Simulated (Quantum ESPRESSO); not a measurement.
# Angle-resolved view of the (110) face of bcc Li (6-atom slab), part 2 of 5

How far below the vacuum do the levels of the (110) face of bcc Li (6-atom slab) lie, and where along the normal do they sit?

Quantum ESPRESSO 7.5; DFT, PBEsol, plane waves, ultrasoft GBRV pseudopotentials, scalar-relativistic.

So far. Step 2 (Projected DOS and spectra): At the Fermi level the DOS is 0.50 states/eV a cell, and on the broadened curves Li 2p holds 90 % of the total there.

## 3. Relaxing the atoms

System of this step: Li. The cell holds 6 atoms: 6 Li. Cell: a = 3.039 Å, b = 4.963 Å, c = 25.407 Å, α = 90.0°, β = 90.0°, γ = 144.7°. It derives from Li. How the cell was made: stoichiometric; both faces alike. Regions: L1, 1 atom (1 Li); L2, 1 atom (1 Li); L3, 1 atom (1 Li); mid, 1 atom (1 Li); rest, 2 atoms (2 Li). Vacuum lies along c.

Levels and vacuum steps follow bond lengths, so the atoms are relaxed first. 2 atoms are held to stand for the bulk.

Input file relax.in:

```
&control
  calculation = 'relax'
  prefix = 'pes'
  outdir = './tmp'
  pseudo_dir = './pp'
  tprnfor = .true.
  nstep = 45
  forc_conv_thr = 0.00117
/
&system
  ibrav = 0
  nat = 6
  ntyp = 1
  ecutwfc = 40.0
  ecutrho = 200.0
  occupations = 'smearing'
  nbnd = 17
  smearing = 'fd'
  degauss = 0.00367
/
&electrons
  conv_thr = 3.6e-08
  mixing_beta = 0.3
  electron_maxstep = 120
  mixing_mode = 'local-TF'
/
&ions
/
ATOMIC_SPECIES
Li 6.9400 li_pbesol_v1.4.uspp.F.UPF
CELL_PARAMETERS angstrom
 3.039142949 0.000000000 0.000000000
 -4.052190599 2.865331451 0.000000000
 0.000000000 0.000000000 25.407249136
ATOMIC_POSITIONS crystal
Li 1.000000000 1.000000000 0.744167503
Li 1.000000000 0.500000000 0.646500502
Li 1.000000000 1.000000000 0.548833501 0 0 0
Li 1.000000000 0.500000000 0.451166499 0 0 0
Li 1.000000000 1.000000000 0.353499498
Li 1.000000000 0.500000000 0.255832497
K_POINTS automatic
16 16 1 0 0 0
```

The run is started by

```bash
$ OMP_NUM_THREADS=1 mpirun -n 4 pw.x -nk 4 -in relax.in > relax.out
```

Log:

```text
[banner, memory and clock lines left out]
Program PWSCF v.7.5 starts

          URL

     Message from routine setup:
     using ibrav=0 with symmetry is DISCOURAGED, use correct ibrav instead

     G-vector sticks info

     bravais-lattice index     =            0
     lattice parameter (alat)  =       5.7431  a.u.
     unit-cell volume          =    1493.0703 (a.u.)^3
     number of atoms/cell      =            6
     number of atomic types    =            1
     number of electrons       =        18.00
     number of Kohn-Sham states=           17
     kinetic-energy cutoff     =      40.0000  Ry
     charge density cutoff     =     200.0000  Ry
     scf convergence threshold =      3.6E-08
     mixing beta               =       0.3000
     number of iterations used =            8  local-TF  mixing
     energy convergence thresh.=      1.0E-04
     force convergence thresh. =      1.2E-03
     Exchange-correlation= SLA  PW   PSX  PSC
                           (   1   4  10   8   0   0   0)
     nstep                     =           45

     celldm(1)=   5.743148  celldm(2)=   0.000000  celldm(3)=   0.000000
     celldm(4)=   0.000000  celldm(5)=   0.000000  celldm(6)=   0.000000

     crystal axes: (cart. coord. in units of alat)
               a(1) = (   1.000000   0.000000   0.000000 )
               a(2) = (  -1.333333   0.942809   0.000000 )
               a(3) = (   0.000000   0.000000   8.360005 )

     reciprocal axes: (cart. coord. in units 2 pi/alat)
               b(1) = (  1.000000  1.414214 -0.000000 )
               b(2) = (  0.000000  1.060660  0.000000 )
               b(3) = (  0.000000 -0.000000  0.119617 )

     PseudoPot. # 1 for Li read from file:
     ./pp/li_pbesol_v1.4.uspp.F.UPF
     Pseudo is Ultrasoft, Zval =  3.0
     Generated by new atomic code, or converted to UPF format
     Using radial grid of  751 points,  5 beta functions with:
                l(1) =   0
                l(2) =   0
                l(3) =   0
                l(4) =   1
                l(5) =   1
     Q(r) pseudized with 10 coefficients,  rinner =    1.150   1.150   1.150

     atomic species   valence    mass     pseudopotential
     Li                3.00     6.94000     Li( 1.00)

      4 Sym. Ops., with inversion, found ( 2 have fractional translation)

   Cartesian axes

     site n.     atom                  positions (alat units)
         1        Li     tau(   1) = (  -0.3333333   0.9428090   6.2212438  )
         2        Li     tau(   2) = (   0.3333333   0.4714045   5.4047472  )
         3        Li     tau(   3) = (  -0.3333333   0.9428090   4.5882506  )
         4        Li     tau(   4) = (   0.3333333   0.4714045   3.7717540  )
         5        Li     tau(   5) = (  -0.3333333   0.9428090   2.9552574  )
         6        Li     tau(   6) = (   0.3333333   0.4714045   2.1387609  )

     number of k points=   130  Fermi-Dirac smearing, width (Ry)=  0.0037

     Number of k-points >= 100: set verbosity='high' to print them.

     Dense  grid:    71135 G-vectors     FFT dimensions: (  25,  48, 225)

     Smooth grid:    51163 G-vectors     FFT dimensions: (  24,  40, 200)

     Initial potential from superposition of free atoms

     starting charge      15.2952, renormalised to      18.0000

     negative rho (up, down):  5.878E-05 0.000E+00
     Starting wfcs are   30 randomized atomic wfcs

     per-process dynamical memory:   108.8 Mb

     Self-consistent Calculation

     iteration #  1     ecut=    40.00 Ry     beta= 0.30
     Davidson diagonalization with overlap
     ethr =  1.00E-02,  avg # of iterations =  4.6

     negative rho (up, down):  4.641E-05 0.000E+00

     total energy              =     -86.61134305 Ry
     estimated scf accuracy    <       1.16379442 Ry

     iteration #  2     ecut=    40.00 Ry     beta= 0.30
     Davidson diagonalization with overlap
     ethr =  6.47E-03,  avg # of iterations =  1.0

     negative rho (up, down):  1.308E-04 0.000E+00

     total energy              =     -86.13233417 Ry
     estimated scf accuracy    <       0.74471268 Ry

     iteration #  3     ecut=    40.00 Ry     beta= 0.30
     Davidson diagonalization with overlap
     ethr =  4.14E-03,  avg # of iterations =  1.0

     negative rho (up, down):  4.853E-04 0.000E+00

     total energy              =     -86.16414658 Ry
     estimated scf accuracy    <       0.02960271 Ry

     iteration #  4     ecut=    40.00 Ry     beta= 0.30
     Davidson diagonalization with overlap
     ethr =  1.64E-04,  avg # of iterations =  4.0

     negative rho (up, down):  1.047E-03 0.000E+00

     total energy              =     -86.17816697 Ry
     estimated scf accuracy    <       0.00853151 Ry

     iteration #  5     ecut=    40.00 Ry     beta= 0.30
     Davidson diagonalization with overlap
     ethr =  4.74E-05,  avg # of iterations =  3.1

     negative rho (up, down):  9.991E-04 0.000E+00

     total energy              =     -86.17883252 Ry
     estimated scf accuracy    <       0.00052035 Ry

     iteration #  6     ecut=    40.00 Ry     beta= 0.30
     Davidson diagonalization with overlap
     c_bands:  1 eigenvalues not converged
     ethr =  2.89E-06,  avg # of iterations =  8.0

     negative rho (up, down):  7.912E-04 0.000E+00

     total energy              =     -86.17884817 Ry
     estimated scf accuracy    <       0.00050998 Ry

     iteration #  7     ecut=    40.00 Ry     beta= 0.30
     Davidson diagonalization with overlap
     ethr =  2.83E-06,  avg # of iterations =  1.5

     negative rho (up, down):  5.440E-04 0.000E+00

     total energy              =     -86.17886608 Ry
     estimated scf accuracy    <       0.00001977 Ry

     iteration #  8     ecut=    40.00 Ry     beta= 0.30
     Davidson diagonalization with overlap
     ethr =  1.10E-07,  avg # of iterations =  2.8

     negative rho (up, down):  1.162E-04 0.000E+00

     total energy              =     -86.17886352 Ry
     estimated scf accuracy    <       0.00000674 Ry

     iteration #  9     ecut=    40.00 Ry     beta= 0.30
     Davidson diagonalization with overlap
     ethr =  3.75E-08,  avg # of iterations =  4.0

     negative rho (up, down):  6.260E-05 0.000E+00

     total energy              =     -86.17886411 Ry
     estimated scf accuracy    <       0.00000057 Ry

     iteration # 10     ecut=    40.00 Ry     beta= 0.30
     Davidson diagonalization with overlap
     ethr =  3.18E-09,  avg # of iterations =  3.0

     negative rho (up, down):  8.514E-07 0.000E+00

     total energy              =     -86.17886335 Ry
     estimated scf accuracy    <       0.00000147 Ry

[...]
Energy error            =      1.4E-04 Ry
     Gradient error          =      2.2E-03 Ry/Bohr

     number of scf cycles    =  16
     number of bfgs steps    =  15

     energy             old  =     -86.1801922553 Ry
     energy             new  =     -86.1803281434 Ry

     CASE: energy            _new < energy            _old

     new trust radius        =       0.0527595314 bohr
     new conv_thr            =       0.0000000005 Ry

ATOMIC_POSITIONS (crystal)
[...]
Li               1.0000000000        1.0000000000        0.5488335010    0   0   0
Li               1.0000000000        0.5000000000        0.4511664990    0   0   0
[...]
XML data file
     NEW-OLD atomic charge density approx. for the potential

[...]
per-process dynamical memory:   117.2 Mb

     Self-consistent Calculation

[...]
End of self-consistent calculation

     Number of k-points >= 100: set verbosity='high' to print the bands.

     the Fermi energy is    -0.7822 ev

!    total energy              =     -86.18051368 Ry
[...]
smearing contrib. (-TS)   =      -0.00177058 Ry
     internal energy E=F+TS    =     -86.17874310 Ry

     The total energy is F=E-TS. E is the sum of the following terms:
     one-electron contribution =    -254.30764935 Ry
     hartree contribution      =     118.67097911 Ry
     xc contribution           =     -19.57507580 Ry
     ewald contribution        =      69.03300294 Ry

     convergence has been achieved in  12 iterations

     Forces acting on atoms (cartesian axes, Ry/au):

[...]
atom    5 type  1   force =     0.00000000    0.00000000    0.00192238
     atom    6 type  1   force =     0.00000000    0.00000000    0.00010723

     Total force =     0.002723     Total SCF correction =     0.000013
     Energy error            =      1.9E-04 Ry
     Gradient error          =      1.9E-03 Ry/Bohr

     number of scf cycles    =  17
     number of bfgs steps    =  16

     energy             old  =     -86.1803281434 Ry
     energy             new  =     -86.1805136834 Ry

     CASE: energy            _new < energy            _old

     new trust radius        =       0.0791392971 bohr
     new conv_thr            =       0.0000000006 Ry

ATOMIC_POSITIONS (crystal)
Li               1.0000000000        1.0000000000        0.7353464240
Li               1.0000000000        0.5000000000        0.6450274664
Li               1.0000000000        1.0000000000        0.5488335010    0   0   0
Li               1.0000000000        0.5000000000        0.4511664990    0   0   0
Li               1.0000000000        1.0000000000        0.3549725336
Li               1.0000000000        0.5000000000        0.2646535760

     XML data file
     NEW-OLD atomic charge density approx. for the potential

[...]
per-process dynamical memory:   117.2 Mb

     Self-consistent Calculation

[...]
c_bands:  1 eigenvalues not converged
[...]
negative rho (up, down):  7.520E-07 0.000E+00

[...]
negative rho (up, down):  7.200E-07 0.000E+00

     End of self-consistent calculation

     Number of k-points >= 100: set verbosity='high' to print the bands.

     the Fermi energy is    -0.7848 ev

!    total energy              =     -86.18072909 Ry
[...]
smearing contrib. (-TS)   =      -0.00174592 Ry
     internal energy E=F+TS    =     -86.17898317 Ry

     The total energy is F=E-TS. E is the sum of the following terms:
     one-electron contribution =    -257.96250495 Ry
     hartree contribution      =     120.50410698 Ry
     xc contribution           =     -19.57995793 Ry
     ewald contribution        =      70.85937274 Ry

     convergence has been achieved in  20 iterations

     Forces acting on atoms (cartesian axes, Ry/au):

     atom    1 type  1   force =     0.00000000    0.00000000    0.00007178
     atom    2 type  1   force =     0.00000000    0.00000000   -0.00137023
     atom    3 type  1   force =     0.00000000    0.00000000   -0.00026170
     atom    4 type  1   force =     0.00000000    0.00000000    0.00026170
     atom    5 type  1   force =     0.00000000    0.00000000    0.00137023
     atom    6 type  1   force =     0.00000000    0.00000000   -0.00007178

     Total force =     0.001940     Total SCF correction =     0.000009
     Energy error            =      2.2E-04 Ry
     Gradient error          =      1.4E-03 Ry/Bohr

     number of scf cycles    =  18
     number of bfgs steps    =  17

     energy             old  =     -86.1805136834 Ry
     energy             new  =     -86.1807290884 Ry

     CASE: energy            _new < energy            _old

     new trust radius        =       0.1187089456 bohr
     new conv_thr            =       0.0000000004 Ry

ATOMIC_POSITIONS (crystal)
Li               1.0000000000        1.0000000000        0.7328739773
Li               1.0000000000        0.5000000000        0.6428706415
Li               1.0000000000        1.0000000000        0.5488335010    0   0   0
Li               1.0000000000        0.5000000000        0.4511664990    0   0   0
Li               1.0000000000        1.0000000000        0.3571293585
Li               1.0000000000        0.5000000000        0.2671260227

     XML data file
     NEW-OLD atomic charge density approx. for the potential

     negative rho (up, down):  1.704E-05 0.000E+00

     per-process dynamical memory:   117.2 Mb

     Self-consistent Calculation

[...]
c_bands:  1 eigenvalues not converged
     c_bands:  1 eigenvalues not converged
[...]
total energy              =     -86.18089041 Ry
     estimated scf accuracy    <       0.00203213 Ry

     iteration #  6     ecut=    40.00 Ry     beta= 0.30
     Davidson diagonalization with overlap
     ethr =  1.13E-05,  avg # of iterations =  1.9

     total energy              =     -86.18089336 Ry
     estimated scf accuracy    <       0.00138802 Ry

     iteration #  7     ecut=    40.00 Ry     beta= 0.30
     Davidson diagonalization with overlap
     ethr =  7.71E-06,  avg # of iterations =  1.7

     total energy              =     -86.18075905 Ry
     estimated scf accuracy    <       0.00149202 Ry

     iteration #  8     ecut=    40.00 Ry     beta= 0.30
     Davidson diagonalization with overlap
     ethr =  7.71E-06,  avg # of iterations =  1.9

     total energy              =     -86.18084496 Ry
     estimated scf accuracy    <       0.00000630 Ry

     iteration #  9     ecut=    40.00 Ry     beta= 0.30
     Davidson diagonalization with overlap
     ethr =  3.50E-08,  avg # of iterations =  4.4

     negative rho (up, down):  3.695E-08 0.000E+00

     total energy              =     -86.18085858 Ry
     estimated scf accuracy    <       0.00001334 Ry

     iteration # 10     ecut=    40.00 Ry     beta= 0.30
     Davidson diagonalization with overlap
     ethr =  3.50E-08,  avg # of iterations =  3.5

     negative rho (up, down):  2.074E-06 0.000E+00

     total energy              =     -86.18085817 Ry
     estimated scf accuracy    <       0.00001688 Ry

     iteration # 11     ecut=    40.00 Ry     beta= 0.30
     Davidson diagonalization with overlap
     ethr =  3.50E-08,  avg # of iterations =  1.5

     negative rho (up, down):  1.822E-06 0.000E+00

     total energy              =     -86.18085843 Ry
     estimated scf accuracy    <       0.00000168 Ry

     iteration # 12     ecut=    40.00 Ry     beta= 0.30
     Davidson diagonalization with overlap
     ethr =  9.36E-09,  avg # of iterations =  1.1

     negative rho (up, down):  1.241E-06 0.000E+00

     total energy              =     -86.18085850 Ry
     estimated scf accuracy    <       0.00000005 Ry

     iteration # 13     ecut=    40.00 Ry     beta= 0.30
     Davidson diagonalization with overlap
     ethr =  2.98E-10,  avg # of iterations =  3.1

     negative rho (up, down):  1.184E-06 0.000E+00
```

Run time: 31 min. Hardware: 4 MPI ranks of Arm Neoverse V1, shared host; 2 h of CPU time.

The steps of the relaxation:

```csv
step,energy less that of the first step (eV),largest force (eV/Å)
1,0.0000,0.1143
2,-0.0007,0.1127
3,-0.0014,0.1103
4,-0.0025,0.1072
5,-0.0040,0.1024
6,-0.0061,0.0951
7,-0.0089,0.0839
8,-0.0120,0.0663
9,-0.0146,0.0388
10,-0.0151,0.0551
11,-0.0153,0.0572
12,-0.0156,0.0586
13,-0.0160,0.0597
14,-0.0168,0.0601
15,-0.0181,0.0592
16,-0.0199,0.0563
17,-0.0225,0.0494
18,-0.0254,0.0352
19,-0.0271,0.0421
20,-0.0272,0.0409
```

The atoms that moved most (Å):

```csv
atom,dx,dy,dz,length
Li1,0.000,0.000,-0.282,0.282
Li6,0.000,0.000,0.282,0.282
Li5,0.000,0.000,0.090,0.090
Li2,0.000,0.000,-0.090,0.090
```

This step gave:

```yaml
free_energy: -1172.5503 eV
fermi_energy: -0.7899 eV
```

The relaxation ends 4.5 meV an atom lower, with a reported largest force of 0.041 eV/Å.

(Part 2 of 5 ends here.)

[Logs are printed without paths, hosts, clocks, repeated set-up lines and the standing remarks that a program may print on its own settings, such as how far it seeks lower states.]

[Hosts, paths, dates, database ids (printed as entryN), source tags and the programs' standing remarks are cut or masked in the printed files.]

[Maps of the electrostatic potential energy from the unnamed code leave out the sawtooth potential of an applied field or a dipole correction, so their vacuum need not be flat; work functions include it.]
